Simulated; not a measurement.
# Charge state −4 of V_Si in Si3N4 (P6_3/m)

Aim: the structure, spin and electronic states of V_Si in Si3N4 (P6_3/m) with charge −4. The model is a cell of 126 host atoms with 1 Si taken out.

Program: an electronic-structure code. Level of theory: plane-wave PAW DFT, PBEsol and r2SCAN; relaxation and single points of a defect supercell at fixed charge in a uniform background. Results are calculated unless marked as measured.

## 1. Starting point

The cell holds 125 atoms: 53 Si and 72 N. Its edges and angles: a = 13.206 Å, b = 13.206 Å, c = 8.731 Å, α = 90.0°, β = 90.0°, γ = 120.0°. It derives from Si3N4 (space group P6_3/m). Nearest the centre at fractional (0.353, 0.473, 0.583): N61 at 1.73 Å, N112 at 1.74 Å, N70 at 1.74 Å, N66 at 1.74 Å, Si85 at 2.91 Å, Si2 at 2.91 Å, Si55 at 3.00 Å, Si51 at 3.00 Å. The cell carries charge −4.

Known beforehand: the electronic dielectric constant, (4.29, 4.29, 4.37), and the static one, (8.29, 8.29, 8.25), from a response run on this crystal (DFPT, PBEsol) at that run's own cell.

The cell's shortest repeat is 8.7 Å.

## 2. Geometry, PBEsol

Random displacements of about 0.05 Å break the site symmetry at the start, so that the relaxation can reach a distorted minimum if there is one. Forces are taken at one point at (¼, ¼, ¼). The cell holds 4 electrons more than the neutral one, with a uniform background that keeps it neutral on the whole.

The input, qm4.relax/input.yaml:

```yaml
crystal:
  lattice:
    - [11.43668588, 6.60297367, 0.0]
    - [-11.43668588, 6.60297367, 0.0]
    - [0.0, 0.0, 8.73076733]
  atoms:
    - { symbol: Si, position: [0.01950046, 0.80655545, 0.25] }
    - { symbol: Si, position: [0.3528338, 0.47322211, 0.25] }
    - { symbol: Si, position: [0.68616713, 0.13988878, 0.25] }
    - { symbol: Si, position: [0.21294502, 0.01950046, 0.08333333] }
    - { symbol: Si, position: [0.54627835, 0.68616713, 0.08333333] }
    - { symbol: Si, position: [0.87961168, 0.3528338, 0.08333333] }
    - { symbol: Si, position: [0.13988878, 0.45372165, 0.08333333] }
    - { symbol: Si, position: [0.47322211, 0.12038832, 0.08333333] }
    - { symbol: Si, position: [0.80655545, 0.78705498, 0.08333333] }
    - { symbol: Si, position: [0.19344455, 0.21294502, 0.25] }
    - { symbol: Si, position: [0.52677789, 0.87961168, 0.25] }
    - { symbol: Si, position: [0.86011122, 0.54627835, 0.25] }
    - { symbol: Si, position: [0.12038832, 0.6471662, 0.25] }
    - { symbol: Si, position: [0.45372165, 0.31383287, 0.25] }
    - { symbol: Si, position: [0.78705498, 0.98049954, 0.25] }
    - { symbol: Si, position: [0.31383287, 0.86011122, 0.08333333] }
    - { symbol: Si, position: [0.6471662, 0.52677789, 0.08333333] }
    - { symbol: Si, position: [0.98049954, 0.19344455, 0.08333333] }
    - { symbol: "N", position: [0.0, 0.66666667, 0.25] }
    - { symbol: "N", position: [0.33333333, 0.33333333, 0.25] }
    - { symbol: "N", position: [0.66666667, 0.0, 0.25] }
    - { symbol: "N", position: [0.0, 0.33333333, 0.08333333] }
    - { symbol: "N", position: [0.33333333, 0.0, 0.08333333] }
    - { symbol: "N", position: [0.66666667, 0.66666667, 0.08333333] }
    - { symbol: "N", position: [0.21345843, 0.45653274, 0.25] }
    - { symbol: "N", position: [0.54679176, 0.12319941, 0.25] }
    - { symbol: "N", position: [0.8801251, 0.78986608, 0.25] }
    - { symbol: "N", position: [0.09025902, 0.8801251, 0.08333333] }
    - { symbol: "N", position: [0.42359235, 0.54679176, 0.08333333] }
    - { symbol: "N", position: [0.75692569, 0.21345843, 0.08333333] }
    - { symbol: "N", position: [0.12319941, 0.57640765, 0.08333333] }
    - { symbol: "N", position: [0.45653274, 0.24307431, 0.08333333] }
    - { symbol: "N", position: [0.78986608, 0.90974098, 0.08333333] }
    - { symbol: "N", position: [0.21013392, 0.09025902, 0.25] }
    - { symbol: "N", position: [0.54346726, 0.75692569, 0.25] }
    - { symbol: "N", position: [0.87680059, 0.42359235, 0.25] }
    - { symbol: "N", position: [0.1198749, 0.21013392, 0.08333333] }
    - { symbol: "N", position: [0.45320824, 0.87680059, 0.08333333] }
    - { symbol: "N", position: [0.78654157, 0.54346726, 0.08333333] }
    - { symbol: "N", position: [0.24307431, 0.78654157, 0.25] }
    - { symbol: "N", position: [0.57640765, 0.45320824, 0.25] }
    - { symbol: "N", position: [0.90974098, 0.1198749, 0.25] }
    - { symbol: Si, position: [0.01950046, 0.80655545, 0.58333333] }
    - { symbol: Si, position: [0.68616713, 0.13988878, 0.58333333] }
    - { symbol: Si, position: [0.21294502, 0.01950046, 0.41666667] }
    - { symbol: Si, position: [0.54627835, 0.68616713, 0.41666667] }
    - { symbol: Si, position: [0.87961168, 0.3528338, 0.41666667] }
    - { symbol: Si, position: [0.13988878, 0.45372165, 0.41666667] }
    - { symbol: Si, position: [0.47322211, 0.12038832, 0.41666667] }
    - { symbol: Si, position: [0.80655545, 0.78705498, 0.41666667] }
    - { symbol: Si, position: [0.19344455, 0.21294502, 0.58333333] }
    - { symbol: Si, position: [0.52677789, 0.87961168, 0.58333333] }
    - { symbol: Si, position: [0.86011122, 0.54627835, 0.58333333] }
    - { symbol: Si, position: [0.12038832, 0.6471662, 0.58333333] }
    - { symbol: Si, position: [0.45372165, 0.31383287, 0.58333333] }
    - { symbol: Si, position: [0.78705498, 0.98049954, 0.58333333] }
    - { symbol: Si, position: [0.31383287, 0.86011122, 0.41666667] }
    - { symbol: Si, position: [0.6471662, 0.52677789, 0.41666667] }
    - { symbol: Si, position: [0.98049954, 0.19344455, 0.41666667] }
    - { symbol: "N", position: [0.0, 0.66666667, 0.58333333] }
    - { symbol: "N", position: [0.33333333, 0.33333333, 0.58333333] }
    - { symbol: "N", position: [0.66666667, 0.0, 0.58333333] }
    - { symbol: "N", position: [0.0, 0.33333333, 0.41666667] }
    - { symbol: "N", position: [0.33333333, 0.0, 0.41666667] }
    - { symbol: "N", position: [0.66666667, 0.66666667, 0.41666667] }
    - { symbol: "N", position: [0.21345843, 0.45653274, 0.58333333] }
    - { symbol: "N", position: [0.54679176, 0.12319941, 0.58333333] }
    - { symbol: "N", position: [0.8801251, 0.78986608, 0.58333333] }
    - { symbol: "N", position: [0.09025902, 0.8801251, 0.41666667] }
    - { symbol: "N", position: [0.42359235, 0.54679176, 0.41666667] }
    - { symbol: "N", position: [0.75692569, 0.21345843, 0.41666667] }
    - { symbol: "N", position: [0.12319941, 0.57640765, 0.41666667] }
    - { symbol: "N", position: [0.45653274, 0.24307431, 0.41666667] }
    - { symbol: "N", position: [0.78986608, 0.90974098, 0.41666667] }
    - { symbol: "N", position: [0.21013392, 0.09025902, 0.58333333] }
    - { symbol: "N", position: [0.54346726, 0.75692569, 0.58333333] }
    - { symbol: "N", position: [0.87680059, 0.42359235, 0.58333333] }
    - { symbol: "N", position: [0.1198749, 0.21013392, 0.41666667] }
    - { symbol: "N", position: [0.45320824, 0.87680059, 0.41666667] }
    - { symbol: "N", position: [0.78654157, 0.54346726, 0.41666667] }
    - { symbol: "N", position: [0.24307431, 0.78654157, 0.58333333] }
    - { symbol: "N", position: [0.57640765, 0.45320824, 0.58333333] }
    - { symbol: "N", position: [0.90974098, 0.1198749, 0.58333333] }
    - { symbol: Si, position: [0.01950046, 0.80655545, 0.91666667] }
    - { symbol: Si, position: [0.3528338, 0.47322211, 0.91666667] }
    - { symbol: Si, position: [0.68616713, 0.13988878, 0.91666667] }
    - { symbol: Si, position: [0.21294502, 0.01950046, 0.75] }
    - { symbol: Si, position: [0.54627835, 0.68616713, 0.75] }
    - { symbol: Si, position: [0.87961168, 0.3528338, 0.75] }
    - { symbol: Si, position: [0.13988878, 0.45372165, 0.75] }
    - { symbol: Si, position: [0.47322211, 0.12038832, 0.75] }
    - { symbol: Si, position: [0.80655545, 0.78705498, 0.75] }
    - { symbol: Si, position: [0.19344455, 0.21294502, 0.91666667] }
    - { symbol: Si, position: [0.52677789, 0.87961168, 0.91666667] }
    - { symbol: Si, position: [0.86011122, 0.54627835, 0.91666667] }
    - { symbol: Si, position: [0.12038832, 0.6471662, 0.91666667] }
    - { symbol: Si, position: [0.45372165, 0.31383287, 0.91666667] }
    - { symbol: Si, position: [0.78705498, 0.98049954, 0.91666667] }
    - { symbol: Si, position: [0.31383287, 0.86011122, 0.75] }
    - { symbol: Si, position: [0.6471662, 0.52677789, 0.75] }
    - { symbol: Si, position: [0.98049954, 0.19344455, 0.75] }
    - { symbol: "N", position: [0.0, 0.66666667, 0.91666667] }
    - { symbol: "N", position: [0.33333333, 0.33333333, 0.91666667] }
    - { symbol: "N", position: [0.66666667, 0.0, 0.91666667] }
    - { symbol: "N", position: [0.0, 0.33333333, 0.75] }
    - { symbol: "N", position: [0.33333333, 0.0, 0.75] }
    - { symbol: "N", position: [0.66666667, 0.66666667, 0.75] }
    - { symbol: "N", position: [0.21345843, 0.45653274, 0.91666667] }
    - { symbol: "N", position: [0.54679176, 0.12319941, 0.91666667] }
    - { symbol: "N", position: [0.8801251, 0.78986608, 0.91666667] }
    - { symbol: "N", position: [0.09025902, 0.8801251, 0.75] }
    - { symbol: "N", position: [0.42359235, 0.54679176, 0.75] }
    - { symbol: "N", position: [0.75692569, 0.21345843, 0.75] }
    - { symbol: "N", position: [0.12319941, 0.57640765, 0.75] }
    - { symbol: "N", position: [0.45653274, 0.24307431, 0.75] }
    - { symbol: "N", position: [0.78986608, 0.90974098, 0.75] }
    - { symbol: "N", position: [0.21013392, 0.09025902, 0.91666667] }
    - { symbol: "N", position: [0.54346726, 0.75692569, 0.91666667] }
    - { symbol: "N", position: [0.87680059, 0.42359235, 0.91666667] }
    - { symbol: "N", position: [0.1198749, 0.21013392, 0.75] }
    - { symbol: "N", position: [0.45320824, 0.87680059, 0.75] }
    - { symbol: "N", position: [0.78654157, 0.54346726, 0.75] }
    - { symbol: "N", position: [0.24307431, 0.78654157, 0.91666667] }
    - { symbol: "N", position: [0.57640765, 0.45320824, 0.91666667] }
    - { symbol: "N", position: [0.90974098, 0.1198749, 0.91666667] }
  host:
    repeats: [1, 1, 3]
    atoms:
      - { symbol: Si, position: [0.01950046, 0.80655545, 0.75] }
      - { symbol: Si, position: [0.3528338, 0.47322211, 0.75] }
      # ... 40 more atoms of the perfect host
total_charge: -4
basis:
  ecutwfc: 420
  xc_grid: 2
hamiltonian:
  xc: pbesol
  pseudopotentials: { kind: paw, paw: { folder: soft_1 }, xc_functional: pbe }
kpoints:
  mp_grid: { grid: [1, 1, 1], shift: [0.25, 0.25, 0.25] }
scf:
  occupations: { method: fixed }
  max_iter: 100
output:
  forces: true
  charged_corrections:
    epsilon: [4.29, 4.29, 4.37]
    static_epsilon: [8.29, 8.29, 8.25]
    defect_position: [0.352834, 0.473222, 0.583333]
relax:
  f_tol: 0.02
  max_steps: 80
  random_displacement: { amplitude: 0.05, seed: 8734 }
checkpoint:
  write: "../qm4.relax.run"
  compress: false
  write_wavefunctions: true
  write_every: 100000
```

Started as:

```console
$ dft run input.yaml --threads 4 --pin off --max-ram 15073MiB --backend cpu --events-out ev --progress --plain --runs-dir out
```

Numbers of over 12 decimals in the logs are rounded to 6 here.

What it wrote:

```text
[... repeated set-up lines and file paths are left out, and long positions are rounded to six places ...]
Engine: dft, aarch64-unknown-linux-gnu
Pseudopotentials: kind: paw
Pseudopotential: Si, paw, valence charge 4, recommended cutoff 420 eV (normal), soft_1/Si.paw
Pseudopotential: N, paw, valence charge 5, recommended cutoff 420 eV (normal), soft_1/N.paw
Functional definition: PBEsol
  exchange = pbesol_x
  correlation = pbesol_c
Crystal: 125 atoms, lattice volume = 1318.628 Å³
Basis set: ecut = 420 eV, 25805 PW (Γ), exchange–correlation on 180×180×120 points (8 copies of the dense FFT grid, shifted against one another)
Bands: 413, of which v1, the nominal top of the filled ones, is band 288 counted from 1 (287 counted from 0)
Symmetry: 1 space group operations
k-points: 1
Non-local potential: Si, projectors of the file, l = 0: 2, l = 1: 2, l = 2: 1
Non-local potential: N, projectors of the file, l = 0: 2, l = 1: 2, l = 2: 1
PAW form: soft (Blöchl's): semilocal exchange-correlation on the pseudo side does not see the compensation charge
PAW frozen core: Si, regenerated for the run's functional, and the local potential with it (the file was generated under x = pbe(κ = 0.804, μ = 0.219515), c = pbe(β = 0.066725))
PAW frozen core: N, regenerated for the run's functional, and the local potential with it (the file was generated under x = pbe(κ = 0.804, μ = 0.219515), c = pbe(β = 0.066725))
PAW one-centre angular grid: Si, 110 points (default); XC on 64 Gauss nodes
PAW one-centre angular grid: N, 110 points (default); XC on 64 Gauss nodes
Initial density: superposition of atomic densities (chi_scale 0.1, normalization cell, long waves kept (reshape's long-wave potential 0.21 eV rms))
Initial wavefunctions: pseudopotential atomic-orbital guess
Functional: x = pbesol(κ = 0.804, μ = 0.123457), c = pbesol(β = 0.046)
SCF iter   1: F=—  HF=-60376.951642 eV  |F-HF|=—  |Δ(HF+E_count)|=         —  Δρ=1.40e-1  dr2=2.83e2  ethr=3.10e-3  ⟨swp⟩=7.0  Hψ=1656  notcnv=0  defer=116
preconditioner: auto → Resta (q_TF=auto, 2.377 Å⁻¹)  ε∞=3.6  [insulator: Δε(μ)=5.033 eV  Ē_g=15.224 eV  n_scr=282 (ndim 8)  ℏωp=24.5 eV  f_vac=0.010  ε∞_Penn≈3.6]
SCF iter   2: F=—  HF=-60293.707109 eV  |F-HF|=—  |Δ(HF+E_count)|=    8.32e1  Δρ=4.82e-2  dr2=1.77e1  ethr=3.10e-3  ⟨swp⟩=4.0  Hψ=943  notcnv=0  defer=121
SCF iter   3: F=—  HF=-60289.966312 eV  |F-HF|=—  |Δ(HF+E_count)|=    3.74e0  Δρ=2.33e-2  dr2=4.30e0  ethr=3.08e-3  ⟨swp⟩=2.0  Hψ=429  notcnv=0  defer=122
SCF iter   4: F=—  HF=-60289.548996 eV  |F-HF|=—  |Δ(HF+E_count)|=   4.17e-1  Δρ=9.89e-3  dr2=1.71e0  ethr=7.47e-4  ⟨swp⟩=3.0  Hψ=520  notcnv=0  defer=122
SCF iter   5: F=—  HF=-60289.258285 eV  |F-HF|=—  |Δ(HF+E_count)|=   2.91e-1  Δρ=1.85e-3  dr2=5.20e-2  ethr=2.97e-4  ⟨swp⟩=2.0  Hψ=643  notcnv=0  defer=123
SCF iter   6: F=—  HF=-60289.281559 eV  |F-HF|=—  |Δ(HF+E_count)|=   2.33e-2  Δρ=7.27e-4  dr2=1.02e-2  ethr=9.03e-6  ⟨swp⟩=3.0  Hψ=518  notcnv=0  defer=123
SCF iter   7: F=—  HF=-60289.285743 eV  |F-HF|=—  |Δ(HF+E_count)|=   4.18e-3  Δρ=3.59e-4  dr2=2.16e-3  ethr=1.77e-6  ⟨swp⟩=2.0  Hψ=546  notcnv=0  defer=123
SCF iter   8: F=—  HF=-60289.285494 eV  |F-HF|=—  |Δ(HF+E_count)|=   2.49e-4  Δρ=1.41e-4  dr2=3.79e-4  ethr=3.75e-7  ⟨swp⟩=2.0  Hψ=632  notcnv=0  defer=123
SCF iter   9: F=—  HF=-60289.285897 eV  |F-HF|=—  |Δ(HF+E_count)|=   4.03e-4  Δρ=1.13e-4  dr2=1.86e-4  ethr=6.58e-8  ⟨swp⟩=3.0  Hψ=799  notcnv=0  defer=123
SCF iter  10: F=-60289.285894 eV  HF=-60289.285894 eV  |F-HF|=7.65e-8  |Δ(HF+E_count)|=   3.27e-6  Δρ=2.43e-5  dr2=9.91e-6  ethr=1.74e-9  ⟨swp⟩=4.0  Hψ=1516  notcnv=0
SCF 1 converged in 10 iterations: F = -60289.285894 eV  dr2 = 9.91e-6
  greatest PAW one-centre occupation: 0.806 electrons in one spin orbital (limit 2), on the N atom at site 60 (counted from 0), in its partial waves of l = 0
relax step   1: F+E_penalty+E_count = -60289.28589400 eV  Δ(F+E_penalty+E_count) = +0.000e0 eV  max|allowed force component| = 6.573e0 eV/Å  Δτ_max = 0.0000 Å  (10 SCF iters, dr2 threshold 1.00e-5 eV, accepted)
[... the SCF cycles and remarks between the steps are left out from here to the last step ...]
relax step   2: F+E_penalty+E_count = -60294.67789736 eV  Δ(F+E_penalty+E_count) = -5.392e0 eV  max|allowed force component| = 3.611e0 eV/Å  Δτ_max = 0.0884 Å  (6 SCF iters, dr2 threshold 1.00e-4 eV, accepted)
relax step   3: F+E_penalty+E_count = -60297.01390629 eV  Δ(F+E_penalty+E_count) = -2.336e0 eV  max|allowed force component| = 7.229e-1 eV/Å  Δτ_max = 0.2000 Å  (6 SCF iters, dr2 threshold 1.00e-4 eV, accepted)
relax step   4: F+E_penalty+E_count = -60296.84068004 eV  Δ(F+E_penalty+E_count) = +1.732e-1 eV  max|allowed force component| = 1.458e0 eV/Å  Δτ_max = 0.1720 Å  (7 SCF iters, dr2 threshold 3.27e-5 eV, rejected (line search))
relax step   5: F+E_penalty+E_count = -60297.15498804 eV  Δ(F+E_penalty+E_count) = -1.411e-1 eV  max|allowed force component| = 4.747e-2 eV/Å  Δτ_max = 0.0686 Å  (9 SCF iters, accepted)
relax step   6: F+E_penalty+E_count = -60297.15691895 eV  Δ(F+E_penalty+E_count) = -1.931e-3 eV  max|allowed force component| = 2.122e-2 eV/Å  Δτ_max = 0.0131 Å  (7 SCF iters, accepted)
SCF iter   1: F=—  HF=-60297.158112 eV  |F-HF|=—  |Δ(HF+E_count)|=         —  Δρ=2.42e-4  dr2=6.54e-4  ethr=1.16e-6  ⟨swp⟩=5.0  Hψ=794  notcnv=0  defer=123
SCF iter   2: F=—  HF=-60297.157926 eV  |F-HF|=—  |Δ(HF+E_count)|=   1.86e-4  Δρ=1.29e-4  dr2=1.80e-4  ethr=1.14e-7  ⟨swp⟩=2.0  Hψ=640  notcnv=0  defer=122
SCF iter   3: F=—  HF=-60297.157857 eV  |F-HF|=—  |Δ(HF+E_count)|=   6.92e-5  Δρ=3.09e-5  dr2=1.05e-5  ethr=3.13e-8  ⟨swp⟩=2.0  Hψ=512  notcnv=0  defer=121
SCF iter   4: F=—  HF=-60297.157175 eV  |F-HF|=—  |Δ(HF+E_count)|=   6.82e-4  Δρ=8.94e-6  dr2=8.08e-7  ethr=1.82e-9  ⟨swp⟩=2.0  Hψ=575  notcnv=0  defer=121
SCF iter   5: F=—  HF=-60297.157175 eV  |F-HF|=—  |Δ(HF+E_count)|=   9.20e-8  Δρ=2.69e-6  dr2=1.03e-7  ethr=1.74e-11  ⟨swp⟩=5.0  Hψ=1347  notcnv=0
SCF iter   6: F=-60297.157175 eV  HF=-60297.157175 eV  |F-HF|=1.53e-10  |Δ(HF+E_count)|=   7.36e-9  Δρ=1.08e-6  dr2=1.71e-8  ethr=1.74e-11  ⟨swp⟩=5.0  Hψ=1216  notcnv=0
SCF 7 converged in 6 iterations: F = -60297.157175 eV  dr2 = 1.71e-8
relax step   7: F+E_penalty+E_count = -60297.15717469 eV  Δ(F+E_penalty+E_count) = -2.557e-4 eV  max|allowed force component| = 5.175e-3 eV/Å  Δτ_max = 0.0064 Å  (6 SCF iters, accepted)
NSCF: frozen V_eff on 1 k-points
the band table was solved once a step of the walk had ended and its energy, with any forces and stress, was formed, with the checks that follow a solve (2196 applications of the Hamiltonian). They found nothing against the state; [...]
SCF converged after 6 iterations
Free energy (F): -60297.157175 eV
Harris-Foulkes:  -60297.157175 eV  (|F-HF|=1.53e-10)
Internal energy: -60297.157175 eV  (E = F + TS)
E sigma→0 (E₀):  -60297.157175 eV
Fermi energy:    8.989167 eV
--- Per-component energies (eV) ---
  E_band       = 424.237546
  E_kinetic    = 11965.261816
  E_local      = -18464.119511  (includes V_loc(G=0)·N_el)
  E_nonlocal   = 3667.143642
  E_hartree    = 6494.224492
  E_xc         = -7356.118315
  E_vxc        = -8132.630327  (∫ρ·V_xc dr)
  E_paw        = -35300.759371  (= ΣΔE_a)
  E_vpaw       = -1599.933435  (= ΣTr[D̂ρ^β])
  E_aug_tail   = 0.064593  (compensation charges beyond the density's cutoff)
  E_ewald      = -21306.550353
  E_core_change = 3.695832  (= ΣΔE_core)
  E_smearing   = -0.000000  (= −TS)
  E_closure    = 0.000000  (closes the sum)
  E_deformation_potential = -64.349727  (in the stress; not in F)
  Σ components = -60297.157175   (vs F -60297.157175, Δ=0.00e0)
--- Forces (eV/Å), atoms counted from 1 ---
  atom   1  Si     0.00035810     0.00159216     0.00042113
  atom   2  Si     0.00121783    -0.00115262    -0.00055501
  [... 43 atoms left out ...]
  atom  46  Si    -0.00395749    -0.00053308     0.00095758
  [... 4 atoms left out ...]
  atom  51  Si     0.00098464    -0.00344242     0.00094501
  [... 3 atoms left out ...]
  atom  55  Si     0.00170945     0.00202196    -0.00003429
  [... 5 atoms left out ...]
  atom  61  N      0.00023607    -0.00139592    -0.00072532
  [... 4 atoms left out ...]
  atom  66  N     -0.00121000     0.00490754     0.00139041
  [... 3 atoms left out ...]
  atom  70  N     -0.00028503    -0.00396705     0.00012769
  [... 14 atoms left out ...]
  atom  85  Si    -0.00062141     0.00108456    -0.00041199
  [... 2 atoms left out ...]
  atom  88  Si    -0.00074839    -0.00044717     0.00169689
  [... 23 atoms left out ...]
  atom 112  N      0.00059062    -0.00257155    -0.00468644
  [... 13 atoms left out ...]
  max |Σ_I F_I| component: 4.24e-5 eV/Å
--- Charged-cell corrections in eV (Makov–Payne, q = -4.000 e, ε = [8.290, 8.290, 8.250]) ---
  F (periodic)     = -60297.157175  (uncorrected; the corrections below are reported, never added to it)
  E_corr1          = +3.492632  (monopole, q²α_M/2ε̄L, of the cell on which ε is isotropic)
  F Makov-Payne    = -60293.664543  (F + E_corr1; no measured alignment; for a localised charge, not one spread in a band: unchecked)
  no potential alignment in this run, which stands beside a crystal: run the host's input off dft write-host-input, and read the two finished runs by dft place-levels (neither reads a slab, a wire or a sheet, whose cell leaves a vacuum)
--- Band table (eV) ---
  k-point 0: bands = ["-10.2170", "-10.0953", "-9.7877", "-9.5770", [... 405 left out ...] "16.9531", "16.9691", "16.9988", "17.0383"]
--- Relaxed structure (7 steps of the walk, 6 accepted, 0 SCFs on fresh bases) ---
  F+E_penalty+E_count = -60297.15717469 eV   max|allowed force component| = 5.175e-3 eV/Å
  atoms:
    - { symbol: Si, position: [0.019843, 0.805622, 0.249033] }
    - { symbol: Si, position: [0.355496, 0.474969, 0.258161] }
    [... 43 atoms left out ...]
    - { symbol: Si, position: [0.543716, 0.680692, 0.415410] }
    [... 4 atoms left out ...]
    - { symbol: Si, position: [0.197553, 0.216911, 0.583303] }
    [... 3 atoms left out ...]
    - { symbol: Si, position: [0.449691, 0.315429, 0.583296] }
    [... 5 atoms left out ...]
    - { symbol: N, position: [0.331098, 0.322315, 0.583331] }
    [... 4 atoms left out ...]
    - { symbol: N, position: [0.206049, 0.453543, 0.583241] }
    [... 3 atoms left out ...]
    - { symbol: N, position: [0.440159, 0.545655, 0.401890] }
    [... 14 atoms left out ...]
    - { symbol: Si, position: [0.355478, 0.474926, 0.908447] }
    [... 2 atoms left out ...]
    - { symbol: Si, position: [0.543683, 0.680694, 0.751077] }
    [... 23 atoms left out ...]
    - { symbol: N, position: [0.440136, 0.545667, 0.764751] }
    [... 13 atoms left out ...]
```

It took 3.6 min on 4 threads of Arm Neoverse V2, shared host; peak memory 3 GiB; 14 min of CPU time.

(Part 1 of 2 ends here.)

[Logs are printed without paths, hosts, clocks, repeated set-up lines and the standing remarks that a program may print on its own settings, such as how far it seeks lower states.]

[Hosts, paths, dates, database ids (printed as entryN), source tags and the programs' standing remarks are cut or masked in the printed files.]

[A defect's name tells the site on which it was built; relaxed atoms can leave that site.]

[For some hosts the program warned that the k-mesh of the response run may be too coarse for force constants and the static dielectric constant; such warnings are not shown here.]
